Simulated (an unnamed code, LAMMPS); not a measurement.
# Al2O3 with crystalline order left by the classical run (155 atoms) in motion

Aim: follow Al2O3 with crystalline order left by the classical run (155 atoms) for a short time with forces from DFT, then look at structure and electrons in the last frame.

Calculated with the unnamed code; Kohn-Sham DFT, revPBE, PAW (set soft_2), plane waves.

This is a report of a sequence of runs, with most program output left out.

### 1. The starting structure

The cell holds 155 atoms: 62 Al and 93 O. Its edges and angles: a = 11.604 Å, b = 11.604 Å, c = 11.604 Å, α = 90.0°, β = 90.0°, γ = 90.0°. 155 atoms (62 Al, 93 O) placed at random at 3.36 g/cm³, melted at 5000 K for 10 ps at fixed volume with the Morse and Coulomb pair potential with partial charges (Pedone, Malavasi, Menziani, Cormack and Segre, J. Phys. Chem. B 110, 11780 (2006)). Quenched from 5000 K to 300 K at 20 K/ps and fixed volume, held 5 ps, then minimised at fixed cell.

Limits known from the start: The quench rate of 20 K/ps far exceeds what a furnace or splat quench reaches, so expect more defects and frozen-in strain than in a real sample. The starting topology of bonds comes from the classical model. Sampling is at Γ alone, for a cell whose shortest periodic width is 12 Å.

### 2. Making the structure

A classical potential supplies the starting structure, since it reaches far longer times than DFT.

This step: classical MD, Morse and Coulomb pair potential with partial charges (Pedone, Malavasi, Menziani, Cormack and Segre, J. Phys. Chem. B 110, 11780 (2006)) (LAMMPS 22 Jul 2025 - Update 4).

in.lmp

```
# melt-quench of Al62O93
units metal
atom_style charge
boundary p p p
region box block 0 11.6041 0 11.6041 0 11.6041
create_box 2 box
mass 1 26.9815   # Al
mass 2 15.9990   # O
create_atoms 1 random 62 207889 NULL overlap 1.5 maxtry 2000
create_atoms 2 random 93 207896 NULL overlap 1.5 maxtry 2000
pair_style hybrid/overlay pedone 5.5 coul/long 8.0
pair_coeff * * coul/long
pair_coeff 1 2 pedone 0.361581 1.900442 2.164818 0.9   # Al-O
pair_coeff 2 2 pedone 0.042395 1.379316 3.618701 22   # O-O
set type 1 charge 1.8
set type 2 charge -1.2
kspace_style pppm 1.0e-4
neigh_modify delay 0 every 1 check yes
thermo_style custom step time temp pe press density
thermo_modify norm yes
timestep 0.002
thermo 100
min_style cg
minimize 1e-4 1e-4 200 2000
reset_timestep 0
velocity all create 5000 207890 mom yes dist gaussian
fix lim all nve/limit 0.05
fix lan all langevin 5000 5000 0.2 207891 zero yes
thermo 500
run 1000 post no
unfix lim
unfix lan
thermo 833
fix md all nvt temp 5000 5000 0.2
run 5000 post no
unfix md
thermo 11750
fix md all nvt temp 5000 300 0.2
run 117500 post no
unfix md
thermo 1250
fix md all nvt temp 300 300 0.2
run 2500 post no
unfix md
thermo 100
min_style cg
minimize 0 1e-3 2000 20000
write_dump all custom glass.dump id type xs ys zs modify sort id
```

The run is started by

```
$ lmp -in in.lmp -log none -nocite
```

### 3. Single point at the start

A single point comes first, to see the forces before anything moves.

input.yaml

```yaml
crystal:
  lattice:
    - [11.6041, 0.0, 0.0]
    - [0.0, 11.6041, 0.0]
    - [0.0, 0.0, 11.6041]
  atoms:
    - { symbol: Al, position: [0.65499, 0.2939, 0.50163] }
    - { symbol: Al, position: [0.72357, 0.22273, 0.01758] }
    - { symbol: Al, position: [0.77202, 0.03779, 0.86618] }
    - { symbol: Al, position: [0.65736, 0.97354, 0.11189] }
    - { symbol: Al, position: [0.00908, 0.39387, 0.57835] }
    - { symbol: Al, position: [0.48205, 0.50672, 0.70734] }
    - { symbol: Al, position: [0.48673, 0.23284, 0.91953] }
    - { symbol: Al, position: [0.20288, 0.84809, 0.97004] }
    - { symbol: Al, position: [0.17599, 0.29775, 0.24795] }
    - { symbol: Al, position: [0.01322, 0.87108, 0.48796] }
    - { symbol: Al, position: [0.96584, 0.10639, 0.17744] }
    - { symbol: Al, position: [0.76277, 0.01977, 0.61092] }
    - { symbol: Al, position: [0.99412, 0.94558, 0.7825] }
    - { symbol: Al, position: [0.26401, 0.38502, 0.64823] }
    - { symbol: Al, position: [0.28947, 0.0911, 0.81997] }
    - { symbol: Al, position: [0.37488, 0.99455, 0.56854] }
    - { symbol: Al, position: [0.21413, 0.84328, 0.69023] }
    - { symbol: Al, position: [0.41101, 0.98545, 0.03117] }
    - { symbol: Al, position: [0.88511, 0.67472, 0.38338] }
    - { symbol: Al, position: [0.0941, 0.44347, 0.8922] }
    - { symbol: Al, position: [0.43076, 0.75844, 0.89297] }
    - { symbol: Al, position: [0.84615, 0.25706, 0.71993] }
    - { symbol: Al, position: [0.92353, 0.16142, 0.45703] }
    - { symbol: Al, position: [0.47176, 0.49833, 0.96088] }
    - { symbol: Al, position: [0.61604, 0.86978, 0.47794] }
    - { symbol: Al, position: [0.48096, 0.22514, 0.17716] }
    - { symbol: Al, position: [0.04834, 0.51472, 0.23071] }
    - { symbol: Al, position: [0.47532, 0.22754, 0.67135] }
    - { symbol: Al, position: [0.70596, 0.5511, 0.55415] }
    - { symbol: Al, position: [0.23774, 0.50114, 0.42482] }
    - { symbol: Al, position: [0.44422, 0.73765, 0.60638] }
    - { symbol: Al, position: [0.64992, 0.66316, 0.82775] }
    [... 117 atom lines left out ...]
    - { symbol: O, position: [0.626, 0.28127, 0.91226] }
    - { symbol: O, position: [0.9591, 0.50265, 0.1029] }
    - { symbol: O, position: [0.51918, 0.32912, 0.44228] }
    - { symbol: O, position: [0.55922, 0.51347, 0.57315] }
    - { symbol: O, position: [0.67862, 0.01951, 0.74731] }
    - { symbol: O, position: [0.83589, 0.17147, 0.84077] }
kpoints:
  mp_grid: { grid: [1, 1, 1] }
hamiltonian:
  xc: revpbe
scf:
  occupations: { method: fermi_dirac, width: 0.078 }
output:
  forces: true
```

The run is started by

```
$ dft run input.yaml --threads 4 --pin off --max-ram 8192MiB --backend cpu --events-out ev --progress --plain --runs-dir out
```

It took 16 s on 4 threads of Arm Neoverse V2, shared host; peak memory 2.3 GiB.

Numbers from this run:

```
free energy            : -86550.3775 eV
free energy per atom   : -558.3895 eV/atom
SCF cycles             : 8
r.m.s. force component : 0.4192 eV/Å
longest force          : 1.649 eV/Å
Fermi energy           : 8.451 eV
```

The r.m.s. force component of 0.42 eV/Å sets the starting point.

Neighbours are counted within 2.27 Å (O-Al).

Length of the force by element and coordination:

```csv
element,coordination,atoms,mean length of the force (eV/Å),spread,least,most
Al,all,62,0.516,0.214,0.169,1.25
Al,4,37,0.504,0.203,0.169,1.06
Al,5,21,0.532,0.235,0.263,1.25
Al,6,4,0.535,0.195,0.326,0.828
O,all,93,0.757,0.312,0.0891,1.65
O,2,9,1.05,0.294,0.466,1.44
O,3,77,0.707,0.280,0.0891,1.32
O,4,7,0.928,0.386,0.436,1.65
```

### 4. Dynamics at 900 K

A Langevin thermostat couples each atom to a heat bath, at the price of damped dynamics. The time step is 1.0 fs.

input.yaml: that of step 3 with these lines changed.

```diff
@@ -15 +15,8 @@
   forces: true
+md:
+  timestep: 1.0
+  n_steps: 174
+  ensemble: nvt_langevin
+  temperature: 900
+  initial_velocities: maxwell_boltzmann
+  seed: 716
```

Run time: 37 min. Hardware: 4 threads; peak memory 2.6 GiB.

The program notes that it switched symmetry off.

Rows from the run:

```csv
time (fs),T (K),potential (meV/atom)
0.0,894,0.0
12.0,503,63.0
23.0,551,61.5
35.0,597,62.5
46.0,610,66.3
58.0,633,70.1
70.0,688,69.9
81.0,697,75.7
93.0,799,70.3
104.0,797,70.2
116.0,736,80.0
128.0,726,85.5
139.0,785,82.2
151.0,858,78.6
162.0,798,82.1
174.0,800,89.4
```

Mean square displacement from the first frame to the last: Al 0.048 Å², O 0.047 Å².

Table of mean square displacement by time lag:

```csv
time lag (fs),Al (Å²),O (Å²)
1.0,6.6e-5,1.1e-4
4.0,0.00103,0.00169
8.0,0.00392,0.00635
11.0,0.00705,0.0113
15.0,0.0121,0.0189
18.0,0.0163,0.0249
22.0,0.0220,0.0325
26.0,0.0275,0.0393
29.0,0.0313,0.0435
33.0,0.0359,0.0482
36.0,0.0389,0.0510
40.0,0.0425,0.0540
44.0,0.0455,0.0565
47.0,0.0475,0.0582
51.0,0.0499,0.0604
54.0,0.0516,0.0620
58.0,0.0536,0.0639
61.0,0.0550,0.0653
65.0,0.0567,0.0668
69.0,0.0583,0.0681
72.0,0.0593,0.0688
76.0,0.0606,0.0696
79.0,0.0614,0.0700
83.0,0.0625,0.0705
87.0,0.0634,0.0710
```

Over the second half of 174 fs the temperature averages 777 K with swings of 47 K r.m.s. From first frame to last Al has the largest mean square displacement, 0.048 Å² at the end; the farthest move is 0.50 Å. The count of bonds goes from 292 in the first frame to 303 in the last, by one set of cutoffs: 2 pairs passed out of them and 13 came within. The run spans 0.17 ps, too short for its means to be equilibrium values.

### 5. Distances and neighbours late in the run

The g(r) is a mean over the second half; what follows it is taken at the last frame.

Bonds before and after, by the cutoffs listed below:

```csv
pair,bonds before,bonds after,mean before (Å),mean after (Å),spread before (Å),spread after (Å)
O-Al,292,303,1.874,1.903,0.154,0.155
```

Density 3.36 g/cm³, 10.08 Å³ an atom.

Mean of 14 frames. Pair distribution functions g(r), in bins of 0.2 Å:

```csv
r (Å),total,O-O,O-Al,Al-Al
1.60,0.17,0.00,0.36,0.00
1.80,2.77,0.00,5.75,0.00
2.00,1.15,0.00,2.39,0.00
2.20,0.23,0.02,0.46,0.00
2.40,0.31,0.53,0.24,0.01
2.60,0.87,1.99,0.28,0.12
2.80,1.52,3.11,0.32,1.58
3.00,1.40,2.27,0.37,2.55
3.20,1.17,1.17,0.71,2.52
3.40,1.08,0.74,1.03,1.97
3.60,0.99,0.57,1.35,0.89
3.80,0.86,0.41,1.31,0.55
4.00,0.84,0.35,1.33,0.48
4.20,0.86,0.41,1.31,0.51
4.40,1.02,0.74,1.31,0.79
4.60,1.08,1.11,1.11,0.91
4.80,1.08,1.38,0.91,0.90
5.00,0.97,1.32,0.73,0.89
5.20,0.97,1.38,0.67,0.96
5.40,1.02,1.45,0.64,1.18
5.60,1.06,1.33,0.76,1.33
```

Bonds by pair of elements; cutoffs follow the first minimum of g(r), held within bounds set by covalent radii, and pairs that aren't listed don't count as bonded:

```csv
pair A-B,cutoff (Å),bonds,mean length (Å),spread (Å),shortest (Å),B about A,A about B
O-Al,2.48,303,1.90,0.155,1.61,3.26,4.89
```

How many atoms have how many bonded neighbours:

```csv
element,mean,2,3,4,5,6
Al,4.89,0,0,22,25,15
O,3.26,1,68,23,1,0
```

Bond angles, per cent of each kind in bins of 5°:

```csv
angle (°),O-Al-O,Al-O-Al
65–70,0.5,0.0
70–75,2.5,0.0
75–80,4.6,0.3
80–85,11.0,1.1
85–90,8.7,5.7
90–95,12.9,8.5
95–100,11.9,11.3
100–105,11.0,10.2
105–110,7.9,12.7
110–115,5.3,11.0
115–120,2.6,7.4
120–125,2.0,7.1
125–130,2.3,7.6
130–135,1.5,5.4
135–140,1.3,3.7
140–145,0.7,2.8
145–150,1.7,0.6
150–155,2.1,2.3
155–160,1.3,0.9
160–165,3.0,0.6
165–170,2.1,0.6
170–175,2.1,0.3
175–180,1.0,0.0
```

Bond angles (no mean is given where the spread exceeds 20°):

```csv
angle,count,mean (°),spread (°)
O-Al-O,607,-,-
Al-O-Al,353,113,17.8
```

Oxygen atoms by the number of network formers (Si, P, Ge, B, Al, As, Ga) bound to them:

```csv
network formers bound to O,O atoms,per cent
0,0,0
1,0,0
2,1,1.1
3,68,73.1
4,23,24.7
5,1,1.1
```

Network units: each former by its oxygen neighbours and how many of them bridge to another former:

```csv
former,O neighbours,bridging O,atoms
Al,4,4,22
Al,5,5,25
Al,6,6,15
```

Bond length by coordination (bonds to H left out):

```csv
element,coordination,atoms,mean bond length (Å)
Al,4,22,1.81
Al,5,25,1.91
Al,6,15,1.98
O,2,1,1.80
O,3,68,1.87
O,4,23,1.97
O,5,1,2.12
```

Rings of the network by King's shortest-path rule, up to 12 atoms, one path for each pair of neighbours; H, halogens, alkali and alkaline-earth atoms are left out, and the last column divides by all other atoms, bonded or not:

```csv
ring size (atoms),rings,per network atom
4,62,0.4
6,161,1.04
8,159,1.03
10,6,0.039
```

For some of the pairs, g(r) has its first main peak near 2.8 Å (O-O), 1.8 Å (O-Al) and 3.0 Å (Al-Al). With the cutoffs above, 40 % of Al atoms have 5 and 73 % of O atoms have 3 bonded neighbours. 1 % of the oxygens bridge two formers (Al) and 0 % are non-bridging; 73 % join three; 25 % join four; 1 % join five. The commonest Al unit has 5 oxygens, 5 of them shared with other formers (25 of 62 atoms). Bonds at O atoms with 3 neighbours average 1.87 Å, against 1.97 Å at those with 4. Rings of 6 atoms are the most common (41 % of those counted); sizes run from 4 to 10.

### 6. Single point at the last frame

The last frame is solved again with fuller output, to read the electronic structure of a thermally displaced geometry.

input.yaml

```yaml
crystal:
  lattice:
    - [11.6041, 0.0, 0.0]
    - [0.0, 11.6041, 0.0]
    - [0.0, 0.0, 11.6041]
  atoms:
    - { symbol: Al, position: [0.65905, 0.28686, 0.49768] }
    - { symbol: Al, position: [0.75342, 0.20954, 0.99272] }
    - { symbol: Al, position: [0.77887, 0.02345, 0.84738] }
    - { symbol: Al, position: [0.65857, 0.9805, 0.10159] }
    - { symbol: Al, position: [0.0204, 0.38629, 0.57222] }
    - { symbol: Al, position: [0.46616, 0.51936, 0.71931] }
    - { symbol: Al, position: [0.5046, 0.2533, 0.9122] }
    - { symbol: Al, position: [0.21457, 0.8405, 0.96596] }
    - { symbol: Al, position: [0.18133, 0.29794, 0.23185] }
    - { symbol: Al, position: [0.00228, 0.88643, 0.48878] }
    - { symbol: Al, position: [0.97492, 0.10814, 0.18178] }
    - { symbol: Al, position: [0.75371, 0.01024, 0.60256] }
    - { symbol: Al, position: [0.99508, 0.9475, 0.76941] }
    - { symbol: Al, position: [0.25883, 0.37892, 0.65564] }
    - { symbol: Al, position: [0.27641, 0.11662, 0.80778] }
    - { symbol: Al, position: [0.35954, 0.98478, 0.5656] }
    - { symbol: Al, position: [0.20026, 0.84623, 0.69234] }
    - { symbol: Al, position: [0.41668, 0.99992, 0.02444] }
    - { symbol: Al, position: [0.88467, 0.68029, 0.38138] }
    - { symbol: Al, position: [0.09216, 0.47024, 0.8874] }
    - { symbol: Al, position: [0.43237, 0.75986, 0.88083] }
    - { symbol: Al, position: [0.81292, 0.25532, 0.71261] }
    - { symbol: Al, position: [0.92303, 0.14176, 0.4546] }
    - { symbol: Al, position: [0.48712, 0.52717, 0.96369] }
    - { symbol: Al, position: [0.59977, 0.86982, 0.4744] }
    - { symbol: Al, position: [0.49987, 0.23089, 0.16769] }
    - { symbol: Al, position: [0.05572, 0.50989, 0.23748] }
    - { symbol: Al, position: [0.47056, 0.2293, 0.64893] }
    - { symbol: Al, position: [0.70461, 0.54868, 0.55101] }
    - { symbol: Al, position: [0.23656, 0.496, 0.41599] }
    - { symbol: Al, position: [0.43502, 0.7359, 0.59996] }
    - { symbol: Al, position: [0.65124, 0.66909, 0.83171] }
    [... 117 atom lines left out ...]
    - { symbol: O, position: [0.64822, 0.28255, 0.88276] }
    - { symbol: O, position: [0.96714, 0.50989, 0.1108] }
    - { symbol: O, position: [0.51394, 0.32036, 0.4516] }
    - { symbol: O, position: [0.5541, 0.5223, 0.57727] }
    - { symbol: O, position: [0.66217, 0.03652, 0.73989] }
    - { symbol: O, position: [0.8398, 0.1659, 0.8377] }
kpoints:
  mp_grid: { grid: [1, 1, 1] }
hamiltonian:
  xc: revpbe
scf:
  occupations: { method: fixed }
output:
  forces: true
  stress: true
  populations: true
  dos:
    method: { smearing: { sigma: 0.1 } }
    de: 0.1
    projected: { site_lists: { Al: [Al], O: [O] } }
  eigenvalues: true
  write_density: true
  write_potential: true
  volumetric_format: npy
  elf: true
```

It took 32 s on 4 threads; peak memory 2.3 GiB.

Read from the output:

```yaml
free_energy: -86536.5259 eV
free_energy_per_atom: -558.3002 eV/atom
scf_cycles: 9
pressure: 2.823 GPa
r_m_s_force_component: 1.216 eV/Å
longest_force: 6.489 eV/Å
fermi_energy: 6.663 eV
spacing_of_highest_filled_and_lowest_empty_level: 3.307 eV
spilling_of_the_projection: 0.008283
```

Neighbours are counted within 2.48 Å (O-Al), the cutoffs taken from the dynamics.

Length of the force by element and coordination:

```csv
element,coordination,atoms,mean length of the force (eV/Å),spread,least,most
Al,all,62,1.98,0.993,0.447,4.64
Al,4,22,1.77,0.683,0.667,3.56
Al,5,25,1.98,1.23,0.447,4.64
Al,6,15,2.28,0.853,0.834,4.03
O,all,93,1.77,0.989,0.269,6.49
O,2,1,2.52,0,2.52,2.52
O,3,68,1.74,0.99,0.378,6.49
O,4,23,1.89,0.996,0.269,5.02
O,5,1,1.05,0,1.05,1.05
```

Löwdin charges by element and coordination (they lack the spilled electrons, 0.040 e an atom on average):

```csv
element,coordination,atoms,mean charge (e),spread,least,most
Al,all,62,1.33,0.0296,1.25,1.41
Al,4,22,1.35,0.0211,1.31,1.41
Al,5,25,1.32,0.0197,1.29,1.38
Al,6,15,1.30,0.0193,1.25,1.32
O,all,93,-0.820,0.0179,-0.865,-0.775
O,2,1,-0.805,0,-0.805,-0.805
O,3,68,-0.826,0.0156,-0.865,-0.795
O,4,23,-0.804,0.0135,-0.825,-0.775
O,5,1,-0.793,0,-0.793,-0.793
```

Density of states as counts of states in windows of 1 eV (from the Fermi level), total and the larger projections:

```csv
from (eV),to (eV),total,O p,Al p,Al s
-14,-8,0.0,0.0,0.0,0.0
-8,-7,6.6,5.0,0.4,1.1
-7,-6,55.2,41.1,4.4,8.3
-6,-5,67.4,51.2,8.8,5.2
-5,-4,81.8,65.7,10.5,3.0
-4,-3,93.3,80.7,8.6,1.6
-3,-2,103.8,95.0,5.4,0.9
-2,-1,95.3,90.1,2.7,0.5
-1,0,52.6,50.4,1.0,0.2
0,1,1.8,1.8,0.0,0.0
1,3,0.0,0.0,0.0,0.0
3,4,2.0,0.1,0.1,1.2
4,5,3.8,0.8,1.2,0.9
```

With fixed occupations the program's Fermi level is the highest filled level; weight inside the gap is the broadening of levels at its edges.

Between -20 and -14 eV lie 186 more states.

The levels nearest the highest filled one (over half full), pooled over k-points and spins:

```csv
level less the highest filled one (eV),occupation
-0.404,2
-0.365,2
-0.312,2
-0.300,2
-0.0421,2
0,2
3.31,0
4.78,0
4.91,0
5.11,0
5.28,0
5.45,0
```

(Continued in part 2 of 2.)

[Logs are printed without paths, hosts, clocks, repeated set-up lines and the standing remarks that a program may print on its own settings, such as how far it seeks lower states.]

[Hosts, paths, dates, database ids (printed as entryN), source tags and the programs' standing remarks are cut or masked in the printed files.]
